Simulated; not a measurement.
# N_F (+1) in a 72-atom cell of MgF2 (P4_2/mnm)

How does the lattice of MgF2 (P4_2/mnm) respond to N_F at charge +1, and which states lie at the filling edge? The model is a cell of 72 host atoms with 1 F taken out and 1 N put in.

Main program and level: unnamed code; plane-wave PAW DFT, PBEsol; relaxation and single points of a defect supercell at fixed charge in a uniform background.

### Step 1. The starting structure

The cell holds 72 atoms: 24 Mg, 47 F and 1 N. Cell: a = 9.279 Å, b = 9.279 Å, c = 9.191 Å, α = 90.0°, β = 90.0°, γ = 90.0°. It derives from MgF2 (space group P4_2/mnm). Nearest the centre at fractional (0.402, 0.598, 0.500): N28 at 0.00 Å, Mg25 at 1.99 Å, Mg62 at 2.00 Å, Mg68 at 2.00 Å, F48 at 2.58 Å, F29 at 2.82 Å, F15 at 2.82 Å, F35 at 2.82 Å. The cell carries charge +1.

Known beforehand: the electronic dielectric constant, (2.03, 2.03, 2.06), and the static one, (5.73, 5.73, 4.84), from a response run on this crystal (DFPT, PBEsol) at that run's own cell.

The cell's shortest repeat is 9.2 Å.

The total moment is held at 1 μB.

### Step 2. Relaxing the atoms, PBEsol

Each atom starts 0.05 Å or so off its site in a random direction: a symmetric start keeps its symmetry, and would miss off-centre moves and Jahn–Teller distortions. Forces are taken at one point at (¼, ¼, ¼). The cell holds 1 electron fewer than the neutral one, with a uniform background that keeps it neutral on the whole. The electron count is odd, so at least one spin is unpaired; this run locks the moment at 1 μB.

A first try with fixed occupations did not converge (60 cycles in all, 2.5 min). This run has a Fermi–Dirac width of 0.01 eV.

The input, qp1_M1.relax_smeared/input.yaml:

```yaml
crystal:
  lattice:
    - [9.27873723, 0.0, 0.0]
    - [0.0, 9.27873723, 0.0]
    - [0.0, 0.0, 9.19092355]
  atoms:
    - { symbol: Mg, position: [0.25, 0.25, 0.16666667] }
    - { symbol: Mg, position: [0.0, 0.0, 0.0] }
    - { symbol: F, position: [0.34826869, 0.34826869, 0.0] }
    - { symbol: F, position: [0.40173131, 0.09826869, 0.16666667] }
    - { symbol: F, position: [0.15173131, 0.15173131, 0.0] }
    - { symbol: F, position: [0.09826869, 0.40173131, 0.16666667] }
    - { symbol: Mg, position: [0.25, 0.25, 0.5] }
    - { symbol: Mg, position: [0.0, 0.0, 0.33333333] }
    - { symbol: F, position: [0.34826869, 0.34826869, 0.33333333] }
    - { symbol: F, position: [0.40173131, 0.09826869, 0.5] }
    - { symbol: F, position: [0.15173131, 0.15173131, 0.33333333] }
    - { symbol: F, position: [0.09826869, 0.40173131, 0.5] }
    - { symbol: Mg, position: [0.25, 0.25, 0.83333333] }
    - { symbol: Mg, position: [0.0, 0.0, 0.66666667] }
    - { symbol: F, position: [0.34826869, 0.34826869, 0.66666667] }
    - { symbol: F, position: [0.40173131, 0.09826869, 0.83333333] }
    - { symbol: F, position: [0.15173131, 0.15173131, 0.66666667] }
    - { symbol: F, position: [0.09826869, 0.40173131, 0.83333333] }
    - { symbol: Mg, position: [0.25, 0.75, 0.16666667] }
    - { symbol: Mg, position: [0.0, 0.5, 0.0] }
    - { symbol: F, position: [0.34826869, 0.84826869, 0.0] }
    - { symbol: F, position: [0.40173131, 0.59826869, 0.16666667] }
    - { symbol: F, position: [0.15173131, 0.65173131, 0.0] }
    - { symbol: F, position: [0.09826869, 0.90173131, 0.16666667] }
    - { symbol: Mg, position: [0.25, 0.75, 0.5] }
    - { symbol: Mg, position: [0.0, 0.5, 0.33333333] }
    - { symbol: F, position: [0.34826869, 0.84826869, 0.33333333] }
    - { symbol: "N", position: [0.40173131, 0.59826869, 0.5] }
    - { symbol: F, position: [0.15173131, 0.65173131, 0.33333333] }
    - { symbol: F, position: [0.09826869, 0.90173131, 0.5] }
    - { symbol: Mg, position: [0.25, 0.75, 0.83333333] }
    - { symbol: Mg, position: [0.0, 0.5, 0.66666667] }
    - { symbol: F, position: [0.34826869, 0.84826869, 0.66666667] }
    - { symbol: F, position: [0.40173131, 0.59826869, 0.83333333] }
    - { symbol: F, position: [0.15173131, 0.65173131, 0.66666667] }
    - { symbol: F, position: [0.09826869, 0.90173131, 0.83333333] }
    - { symbol: Mg, position: [0.75, 0.25, 0.16666667] }
    - { symbol: Mg, position: [0.5, 0.0, 0.0] }
    - { symbol: F, position: [0.84826869, 0.34826869, 0.0] }
    - { symbol: F, position: [0.90173131, 0.09826869, 0.16666667] }
    - { symbol: F, position: [0.65173131, 0.15173131, 0.0] }
    - { symbol: F, position: [0.59826869, 0.40173131, 0.16666667] }
    - { symbol: Mg, position: [0.75, 0.25, 0.5] }
    - { symbol: Mg, position: [0.5, 0.0, 0.33333333] }
    - { symbol: F, position: [0.84826869, 0.34826869, 0.33333333] }
    - { symbol: F, position: [0.90173131, 0.09826869, 0.5] }
    - { symbol: F, position: [0.65173131, 0.15173131, 0.33333333] }
    - { symbol: F, position: [0.59826869, 0.40173131, 0.5] }
    - { symbol: Mg, position: [0.75, 0.25, 0.83333333] }
    - { symbol: Mg, position: [0.5, 0.0, 0.66666667] }
    - { symbol: F, position: [0.84826869, 0.34826869, 0.66666667] }
    - { symbol: F, position: [0.90173131, 0.09826869, 0.83333333] }
    - { symbol: F, position: [0.65173131, 0.15173131, 0.66666667] }
    - { symbol: F, position: [0.59826869, 0.40173131, 0.83333333] }
    - { symbol: Mg, position: [0.75, 0.75, 0.16666667] }
    - { symbol: Mg, position: [0.5, 0.5, 0.0] }
    - { symbol: F, position: [0.84826869, 0.84826869, 0.0] }
    - { symbol: F, position: [0.90173131, 0.59826869, 0.16666667] }
    - { symbol: F, position: [0.65173131, 0.65173131, 0.0] }
    - { symbol: F, position: [0.59826869, 0.90173131, 0.16666667] }
    - { symbol: Mg, position: [0.75, 0.75, 0.5] }
    - { symbol: Mg, position: [0.5, 0.5, 0.33333333] }
    - { symbol: F, position: [0.84826869, 0.84826869, 0.33333333] }
    - { symbol: F, position: [0.90173131, 0.59826869, 0.5] }
    - { symbol: F, position: [0.65173131, 0.65173131, 0.33333333] }
    - { symbol: F, position: [0.59826869, 0.90173131, 0.5] }
    - { symbol: Mg, position: [0.75, 0.75, 0.83333333] }
    - { symbol: Mg, position: [0.5, 0.5, 0.66666667] }
    - { symbol: F, position: [0.84826869, 0.84826869, 0.66666667] }
    - { symbol: F, position: [0.90173131, 0.59826869, 0.83333333] }
    - { symbol: F, position: [0.65173131, 0.65173131, 0.66666667] }
    - { symbol: F, position: [0.59826869, 0.90173131, 0.83333333] }
  host:
    repeats: [2, 2, 3]
    atoms:
      - { symbol: Mg, position: [0.5, 0.5, 0.5] }
      - { symbol: Mg, position: [0.0, 0.0, 0.0] }
      - { symbol: F, position: [0.69653738, 0.69653738, 0.0] }
      - { symbol: F, position: [0.80346262, 0.19653738, 0.5] }
      - { symbol: F, position: [0.30346262, 0.30346262, 0.0] }
      - { symbol: F, position: [0.19653738, 0.80346262, 0.5] }
total_charge: 1
basis:
  ecutwfc: 420
  xc_grid: 2
hamiltonian:
  xc: pbesol
  pseudopotentials: { kind: paw, paw: { folder: soft_1 }, xc_functional: pbe }
kpoints:
  mp_grid: { grid: [1, 1, 1], shift: [0.25, 0.25, 0.25] }
magnetization:
  spin_polarized: true
  initial_magnetization: 1
  spin_locking: { lock_magnetization: hard }
scf:
  occupations: { method: fermi_dirac, width: 0.01 }
  max_iter: 60
output:
  forces: true
  charged_corrections:
    epsilon: [2.03, 2.03, 2.06]
    static_epsilon: [5.73, 5.73, 4.84]
    defect_position: [0.401731, 0.598269, 0.5]
relax:
  f_tol: 0.02
  max_steps: 80
  random_displacement: { amplitude: 0.05, seed: 4776 }
checkpoint:
  write: "../qp1_M1.relax_smeared.run"
  compress: false
  write_wavefunctions: true
  write_every: 100000
```

Run with:

```bash
$ dft run input.yaml --threads 4 --pin off --max-ram 15073MiB --backend cpu --events-out ev --progress --plain --runs-dir out
```

Numbers of over 12 decimals in the logs are rounded to 6 here.

The log of the run:

```text
[... repeated set-up lines and file paths are left out, and long positions are rounded to six places ...]
Engine: dft, aarch64-unknown-linux-gnu
Pseudopotentials: kind: paw
Pseudopotential: Mg, paw, valence charge 10, recommended cutoff 420 eV (normal), soft_1/Mg.paw
Pseudopotential: F, paw, valence charge 7, recommended cutoff 420 eV (normal), soft_1/F.paw
Pseudopotential: N, paw, valence charge 5, recommended cutoff 420 eV (normal), soft_1/N.paw
Functional definition: PBEsol
  exchange = pbesol_x
  correlation = pbesol_c
Crystal: 72 atoms, lattice volume = 791.292 Å³
Basis set: ecut = 420 eV, 15483 PW (Γ), exchange–correlation on 128×128×128 points (8 copies of the dense FFT grid, shifted against one another)
Bands: 359, of which v1, the nominal top of the filled ones, is band 287 counted from 1 (286 counted from 0)
Symmetry: 1 space group operations
k-points: 1
Non-local potential: Mg, projectors of the file, l = 0: 3, l = 1: 2, l = 2: 1
Non-local potential: F, projectors of the file, l = 0: 2, l = 1: 2, l = 2: 1
Non-local potential: N, projectors of the file, l = 0: 2, l = 1: 2, l = 2: 1
PAW form: soft (Blöchl's): semilocal exchange-correlation on the pseudo side does not see the compensation charge
PAW frozen core: Mg, regenerated for the run's functional, and the local potential with it (the file was generated under x = pbe(κ = 0.804, μ = 0.219515), c = pbe(β = 0.066725))
PAW frozen core: F, regenerated for the run's functional, and the local potential with it (the file was generated under x = pbe(κ = 0.804, μ = 0.219515), c = pbe(β = 0.066725))
PAW frozen core: N, regenerated for the run's functional, and the local potential with it (the file was generated under x = pbe(κ = 0.804, μ = 0.219515), c = pbe(β = 0.066725))
PAW one-centre angular grid: Mg, 110 points (default); XC on 64 Gauss nodes
PAW one-centre angular grid: F, 110 points (default); XC on 64 Gauss nodes
PAW one-centre angular grid: N, 110 points (default); XC on 64 Gauss nodes
Initial density: superposition of atomic densities (chi_scale 0.1, normalization cell, long waves kept (reshape's long-wave potential 0.43 eV rms))
Starting moments: Σ|m| = 1 μB on 72 of 72 sites
Initial wavefunctions: pseudopotential atomic-orbital guess
Functional: x = pbesol(κ = 0.804, μ = 0.123457), c = pbesol(β = 0.046)
SCF iter   1: F=—  HF=-84039.535193 eV  |F-HF|=—  |Δ(HF+E_count)|=         —  Δρ=7.00e-2 (↑6.51e-2 ↓7.00e-2)  dr2=1.45e2  dr2_m=3.24e-1  M=1.000 μB ∫|m|=1.053 μB  β_m=0.30  ethr=3.10e-3  ⟨swp⟩=6.0  Hψ=2788  notcnv=0  defer=50
preconditioner: auto → Resta (q_TF=auto, 2.585 Å⁻¹)  ε∞=3.0  [insulator: Δε(μ)=0.119 eV  Ē_g=18.034 eV  σ=0.010 eV  W_gap=0.99  n_scr=250 (ndim 8)  ℏωp=25.8 eV  f_vac=0.003  D(μ)=0.61/eV (n_scr^D=0)  ε∞_Penn≈3.0]
spin=Collinear: Resta preconditioning applied to the charge; magnetization (m = ρ↑ − ρ↓) channel mixes plain (no charge-response kernel on spin).
SCF iter   2: F=—  HF=-84015.678951 eV  |F-HF|=—  |Δ(HF+E_count)|=    2.39e1  Δρ=4.25e-2 (↑3.73e-2 ↓4.25e-2)  dr2=3.93e1  dr2_m=5.80e-1  M=1.000 μB ∫|m|=1.124 μB  β_m=0.34  ethr=3.10e-3  ⟨swp⟩=2.5  Hψ=1363  notcnv=0  defer=134
SCF iter   3: F=—  HF=-84008.268083 eV  |F-HF|=—  |Δ(HF+E_count)|=    7.41e0  Δρ=2.60e-2 (↑2.37e-2 ↓2.60e-2)  dr2=1.59e1  dr2_m=2.57e-1  M=1.000 μB ∫|m|=1.079 μB  β_m=0.59  ethr=3.10e-3  ⟨swp⟩=2.0  Hψ=1124  notcnv=0  defer=134
SCF iter   4: F=—  HF=-84006.748898 eV  |F-HF|=—  |Δ(HF+E_count)|=    1.52e0  Δρ=4.03e-2 (↑2.53e-2 ↓4.03e-2)  dr2=5.88e1  dr2_m=7.98e-1  M=1.000 μB ∫|m|=1.181 μB  β_m=0.69  ethr=2.78e-3  ⟨swp⟩=2.0  Hψ=1362  notcnv=0  defer=134  recentre
SCF iter   5: F=—  HF=-84006.450765 eV  |F-HF|=—  |Δ(HF+E_count)|=   2.98e-1  Δρ=1.81e-2 (↑1.36e-2 ↓1.81e-2)  dr2=8.25e0  dr2_m=1.84e-1  M=1.000 μB ∫|m|=1.094 μB  β_m=0.57  ethr=2.78e-3  ⟨swp⟩=4.0  Hψ=990  notcnv=0  defer=134
SCF iter   6: F=—  HF=-84005.162536 eV  |F-HF|=—  |Δ(HF+E_count)|=    1.29e0  Δρ=1.15e-2 (↑6.67e-3 ↓1.15e-2)  dr2=4.66e0  dr2_m=9.22e-2  M=1.000 μB ∫|m|=1.087 μB  β_m=0.71  ethr=1.44e-3  ⟨swp⟩=2.0  Hψ=839  notcnv=0  defer=134
SCF iter   7: F=—  HF=-84004.514953 eV  |F-HF|=—  |Δ(HF+E_count)|=   6.48e-1  Δρ=8.11e-3 (↑4.29e-3 ↓8.11e-3)  dr2=2.10e0  dr2_m=6.81e-2  M=1.000 μB ∫|m|=1.164 μB  β_m=0.67  ethr=8.14e-4  ⟨swp⟩=2.5  Hψ=863  notcnv=0  defer=134
SCF iter   8: F=—  HF=-84004.353814 eV  |F-HF|=—  |Δ(HF+E_count)|=   1.61e-1  Δρ=1.40e-2 (↑1.40e-2 ↓7.12e-3)  dr2=1.55e0  dr2_m=5.56e-1  M=1.000 μB ∫|m|=1.813 μB  β_m=0.47  ethr=3.66e-4  ⟨swp⟩=2.0  Hψ=835  notcnv=0  defer=134
SCF iter   9: F=—  HF=-84004.316032 eV  |F-HF|=—  |Δ(HF+E_count)|=   3.78e-2  Δρ=1.41e-2 (↑1.41e-2 ↓6.59e-3)  dr2=1.56e0  dr2_m=5.09e-1  M=1.000 μB ∫|m|=1.702 μB  β_m=0.33  ethr=2.71e-4  ⟨swp⟩=1.5  Hψ=586  notcnv=0  defer=134
SCF iter  10: F=—  HF=-84004.437797 eV  |F-HF|=—  |Δ(HF+E_count)|=   1.22e-1  Δρ=1.23e-2 (↑1.23e-2 ↓9.06e-3)  dr2=1.73e0  dr2_m=5.40e-1  M=1.000 μB ∫|m|=1.816 μB  β_m=0.29  ethr=2.71e-4  ⟨swp⟩=1.5  Hψ=585  notcnv=0  defer=134
SCF iter  11: F=—  HF=-84004.410565 eV  |F-HF|=—  |Δ(HF+E_count)|=   2.72e-2  Δρ=1.35e-2 (↑1.35e-2 ↓8.00e-3)  dr2=1.65e0  dr2_m=5.56e-1  M=1.000 μB ∫|m|=1.854 μB  β_m=0.06  ethr=2.71e-4  ⟨swp⟩=1.5  Hψ=586  notcnv=0  defer=134
SCF iter  12: F=—  HF=-84004.340944 eV  |F-HF|=—  |Δ(HF+E_count)|=   6.96e-2  Δρ=1.42e-2 (↑1.42e-2 ↓7.53e-3)  dr2=1.21e0  dr2_m=5.25e-1  M=1.000 μB ∫|m|=1.920 μB  β_m=0.14  ethr=2.71e-4  ⟨swp⟩=2.5  Hψ=861  notcnv=0  defer=134
SCF iter  13: F=—  HF=-84004.380508 eV  |F-HF|=—  |Δ(HF+E_count)|=   3.96e-2  Δρ=1.03e-2 (↑1.03e-2 ↓5.88e-3)  dr2=6.16e-1  dr2_m=2.69e-1  M=1.000 μB ∫|m|=1.988 μB  β_m=0.17  ethr=2.12e-4  ⟨swp⟩=2.5  Hψ=1006  notcnv=0  defer=134
SCF iter  14: F=—  HF=-84004.587874 eV  |F-HF|=—  |Δ(HF+E_count)|=   2.07e-1  Δρ=8.77e-3 (↑8.77e-3 ↓4.71e-3)  dr2=1.30e0  dr2_m=1.31e-1  M=1.000 μB ∫|m|=1.938 μB  β_m=0.30  ethr=1.07e-4  ⟨swp⟩=3.0  Hψ=1006  notcnv=0  defer=134
SCF iter  15: F=—  HF=-84004.403914 eV  |F-HF|=—  |Δ(HF+E_count)|=   1.84e-1  Δρ=5.10e-3 (↑5.10e-3 ↓2.25e-3)  dr2=4.92e-1  dr2_m=4.91e-2  M=1.000 μB ∫|m|=2.046 μB  β_m=0.41  ethr=1.07e-4  ⟨swp⟩=3.0  Hψ=1154  notcnv=0  defer=134
SCF iter  16: F=—  HF=-84004.589985 eV  |F-HF|=—  |Δ(HF+E_count)|=   1.86e-1  Δρ=1.65e-2 (↑1.65e-2 ↓1.84e-3)  dr2=3.15e0  dr2_m=5.16e-1  M=1.000 μB ∫|m|=2.946 μB  β_m=0.41  ethr=8.59e-5  ⟨swp⟩=2.5  Hψ=1126  notcnv=0  defer=134  recentre
SCF iter  17: F=—  HF=-84004.446194 eV  |F-HF|=—  |Δ(HF+E_count)|=   1.44e-1  Δρ=1.14e-2 (↑1.14e-2 ↓1.70e-3)  dr2=1.44e0  dr2_m=2.65e-1  M=1.000 μB ∫|m|=2.705 μB  β_m=0.61  ethr=8.59e-5  ⟨swp⟩=3.0  Hψ=890  notcnv=0  defer=134
[...]
iter 1 solved again at ethr=9.84e-12 eV; its pass at ethr=3.10e-3 eV (dr2=5.64e-8 eV) is discarded
SCF iter   1: F=—  HF=-84006.251998 eV  |F-HF|=—  |Δ(HF+E_count)|=         —  Δρ=2.68e-6 (↑2.68e-6 ↓2.06e-6)  dr2=5.58e-8  dr2_m=1.66e-8  M=1.000 μB ∫|m|=1.867 μB  β_m=0.30  ethr=9.84e-12  ⟨swp⟩=1.0  Hψ=1992  notcnv=0  defer=134
iter 2 did not close the SCF: its close was put off for a magnetic moment that had not settled (scf_convergence_deferred on its scf_iter line)
SCF iter   2: F=-84006.251998 eV  HF=-84006.251998 eV  |F-HF|=5.59e-9  |Δ(HF+E_count)|=   4.83e-9  Δρ=1.69e-6 (↑1.69e-6 ↓1.31e-6)  dr2=9.23e-9  dr2_m=1.23e-8  M=1.000 μB ∫|m|=1.867 μB  β_m=0.45  ethr=9.74e-12  ⟨swp⟩=3.0  Hψ=1582  notcnv=0
iter 3 did not close the SCF: its close was put off for a magnetic moment that had not settled (scf_convergence_deferred on its scf_iter line)
SCF iter   3: F=-84006.251998 eV  HF=-84006.251998 eV  |F-HF|=6.72e-9  |Δ(HF+E_count)|=   1.04e-8  Δρ=1.19e-6 (↑1.19e-6 ↓1.01e-6)  dr2=1.14e-9  dr2_m=8.54e-9  M=1.000 μB ∫|m|=1.867 μB  β_m=0.72  ethr=1.61e-12  ⟨swp⟩=1.0  Hψ=1692  notcnv=0
iter 4 did not close the SCF: its close was put off for a magnetic moment that had not settled (scf_convergence_deferred on its scf_iter line)
SCF iter   4: F=-84006.251998 eV  HF=-84006.251998 eV  |F-HF|=4.82e-9  |Δ(HF+E_count)|=   1.46e-8  Δρ=1.01e-6 (↑9.65e-7 ↓1.01e-6)  dr2=6.01e-10  dr2_m=6.87e-9  M=1.000 μB ∫|m|=1.867 μB  β_m=0.86  ethr=1.00e-12  ⟨swp⟩=1.0  Hψ=1787  notcnv=0
iter 5 did not close the SCF: its close was put off for a magnetic moment that had not settled (scf_convergence_deferred on its scf_iter line)
SCF iter   5: F=-84006.251998 eV  HF=-84006.251998 eV  |F-HF|=4.25e-9  |Δ(HF+E_count)|=   1.39e-8  Δρ=1.05e-6 (↑1.05e-6 ↓8.76e-7)  dr2=6.99e-10  dr2_m=6.47e-9  M=1.000 μB ∫|m|=1.867 μB  β_m=0.93  ethr=1.00e-12  ⟨swp⟩=1.0  Hψ=1832  notcnv=0
iter 6 did not close the SCF: its close was put off for a magnetic moment that had not settled (scf_convergence_deferred on its scf_iter line)
SCF iter   6: F=-84006.251998 eV  HF=-84006.251998 eV  |F-HF|=3.97e-9  |Δ(HF+E_count)|=   1.94e-8  Δρ=8.85e-7 (↑8.85e-7 ↓8.71e-7)  dr2=2.69e-10  dr2_m=5.47e-9  M=1.000 μB ∫|m|=1.867 μB  β_m=0.97  ethr=1.00e-12  ⟨swp⟩=1.0  Hψ=1978  notcnv=0
SCF iter   7: F=-84006.251998 eV  HF=-84006.251998 eV  |F-HF|=1.25e-9  |Δ(HF+E_count)|=   7.02e-8  Δρ=7.14e-7 (↑7.14e-7 ↓5.54e-7)  dr2=1.10e-9  dr2_m=2.56e-9  M=1.000 μB ∫|m|=1.867 μB  ethr=1.00e-12  ⟨swp⟩=1.5  Hψ=2125  notcnv=0
SCF 12 converged in 7 iterations: F = -84006.251998 eV  dr2 = 1.10e-9
relax step  12: F+E_penalty+E_count = -84006.25199777 eV  Δ(F+E_penalty+E_count) = -1.542e-7 eV  max|allowed force component| = 1.886e-2 eV/Å  Δτ_max = 0.0000 Å  (7 SCF iters, accepted)
NSCF: frozen V_eff on 1 k-points
the band table was solved once a step of the walk had ended and its energy, with any forces and stress, was formed, with the checks that follow a solve (2743 applications of the Hamiltonian). They found nothing against the state; [...]
SCF converged after 7 iterations
Stability checked in part: among states of this total moment the steps that led to this state did not find it unstable. No probe was made; neither looks for a lower state of another moment (fixed_total_moment; see scf.lower_state_search)
Magnetization: 1.0000 μB (287.0000 up, 286.0000 down)
Absolute magnetization: 1.8848 μB (∫|ρ↑−ρ↓|, with the PAW one-centre terms)
Spin contamination: 0.9775 ħ² per cell (⟨S²⟩ above its minimum at these occupations)
Per-site moments (μB) at R_I (Å): [(-0.000125321, 0.818921), (-4.6421606048268516e-6, 0.819225), (-0.000166005, 0.819490), [... 69 left out ...]
Free energy (F): -84006.251998 eV
Harris-Foulkes:  -84006.251998 eV  (|F-HF|=1.25e-9)
Internal energy: -84006.251998 eV  (E = F + TS)
E sigma→0 (E₀):  -84006.251998 eV
Fermi energy:    3.044273 (↑ 2.864490, ↓ 3.461916) eV
--- Per-component energies (eV) ---
  E_band       = -9854.729895
  E_kinetic    = 11157.811114
  E_local      = -66096.890740  (includes V_loc(G=0)·N_el)
  E_nonlocal   = 8836.703821
  E_hartree    = 23114.301167
  E_xc         = -4278.851273
  E_vxc        = -5525.316582  (∫ρ·V_xc dr)
  E_paw        = -16396.579736  (= ΣΔE_a)
  E_vpaw       = -4455.670833  (= ΣTr[D̂ρ^β])
  E_aug_tail   = 0.030149  (compensation charges beyond the density's cutoff)
  E_ewald      = -40346.212099
  E_core_change = 3.435600  (= ΣΔE_core)
  E_smearing   = -0.000000  (= −TS)
  E_closure    = 0.000000  (closes the sum)
  E_deformation_potential = 12.856838  (in the stress; not in F)
  Σ components = -84006.251998   (vs F -84006.251998, Δ=0.00e0)
--- Forces (eV/Å), atoms counted from 1 ---
  atom   1  Mg     0.00192936    -0.00228894    -0.00025163
  atom   2  Mg     0.00514698     0.00200024     0.00018707
  [... 12 atoms left out ...]
  atom  15  F     -0.00434495    -0.01356703     0.00268560
  [... 9 atoms left out ...]
  atom  25  Mg     0.01676522     0.00943528     0.00808332
  [... 2 atoms left out ...]
  atom  28  N     -0.01577151     0.01885783    -0.00948438
  atom  29  F      0.00414734    -0.00713297     0.00182171
  [... 3 atoms left out ...]
  atom  33  F      0.00476219    -0.00600249    -0.00085458
  [... 1 atom left out ...]
  atom  35  F     -0.00578407     0.00430867     0.00244913
  [... 12 atoms left out ...]
  atom  48  F      0.00182534    -0.00627294     0.00174568
  [... 13 atoms left out ...]
  atom  62  Mg     0.00501317     0.00709119     0.00258521
  [... 5 atoms left out ...]
  atom  68  Mg     0.00838550     0.00682983     0.00494383
  [... 2 atoms left out ...]
  atom  71  F      0.00582227     0.00277275     0.00336834
  [... 1 atom left out ...]
  max |Σ_I F_I| component: 5.62e-6 eV/Å
--- Charged-cell corrections in eV (Makov–Payne, q = +1.000 e, ε = [5.730, 5.730, 4.840]) ---
  F (periodic)     = -84006.251998  (uncorrected; the corrections below are reported, never added to it)
  E_corr1          = +0.406973  (monopole, q²α_M/2ε̄L, of the cell on which ε is isotropic)
  F Makov-Payne    = -84005.845025  (F + E_corr1; no measured alignment; for a localised charge, not one spread in a band: unchecked)
  no potential alignment in this run, which stands beside a crystal: run the host's input off dft write-host-input, and read the two finished runs by dft place-levels (neither reads a slab, a wire or a sheet, whose cell leaves a vacuum)
--- Band table (eV) ---
  k-point 0 ↑: bands = ["-68.5899", "-68.5871", "-68.4485", "-68.2455", [... 351 left out ...] "17.7790", "17.8260", "17.8427", "17.8814"]
  k-point 0 ↓: bands = ["-68.5867", "-68.5840", "-68.4545", "-68.2455", [... 351 left out ...] "17.8012", "17.8390", "17.8510", "17.8933"]
--- Relaxed structure (12 steps of the walk, 12 accepted, 0 SCFs on fresh bases) ---
  F+E_penalty+E_count = -84006.25199777 eV   max|allowed force component| = 1.886e-2 eV/Å
  atoms:
    - { symbol: Mg, position: [0.248521, 0.250608, 0.165330] }
    - { symbol: Mg, position: [0.003513, -0.003416, -0.000117] }
    [... 12 atoms left out ...]
    - { symbol: F, position: [0.352445, 0.351093, 0.663142] }
    [... 9 atoms left out ...]
    - { symbol: Mg, position: [0.230756, 0.770630, 0.499799] }
    [... 2 atoms left out ...]
    - { symbol: N, position: [0.354109, 0.561318, 0.501039] }
    - { symbol: F, position: [0.149786, 0.655695, 0.336235] }
    [... 3 atoms left out ...]
    - { symbol: F, position: [0.350596, 0.843133, 0.661115] }
    [... 1 atom left out ...]
    - { symbol: F, position: [0.150363, 0.655102, 0.663475] }
    [... 12 atoms left out ...]
    - { symbol: F, position: [0.598598, 0.407358, 0.499936] }
    [... 13 atoms left out ...]
    - { symbol: Mg, position: [0.516414, 0.488281, 0.320545] }
    [... 5 atoms left out ...]
    - { symbol: Mg, position: [0.516569, 0.488284, 0.679409] }
    [... 2 atoms left out ...]
    - { symbol: F, position: [0.647771, 0.652245, 0.663898] }
    [... 1 atom left out ...]
```

Elapsed: 15 min, on 4 threads of Arm Neoverse V1, shared host; peak memory 3.2 GiB.

(Part 1 of 2 ends here.)

[Logs are printed without paths, hosts, clocks, repeated set-up lines and the standing remarks that a program may print on its own settings, such as how far it seeks lower states.]

[Hosts, paths, dates, database ids (printed as entryN), source tags and the programs' standing remarks are cut or masked in the printed files.]

[A defect's name tells the site on which it was built; relaxed atoms can leave that site.]

[For some hosts the program warned that the k-mesh of the response run may be too coarse for force constants and the static dielectric constant; such warnings are not shown here.]
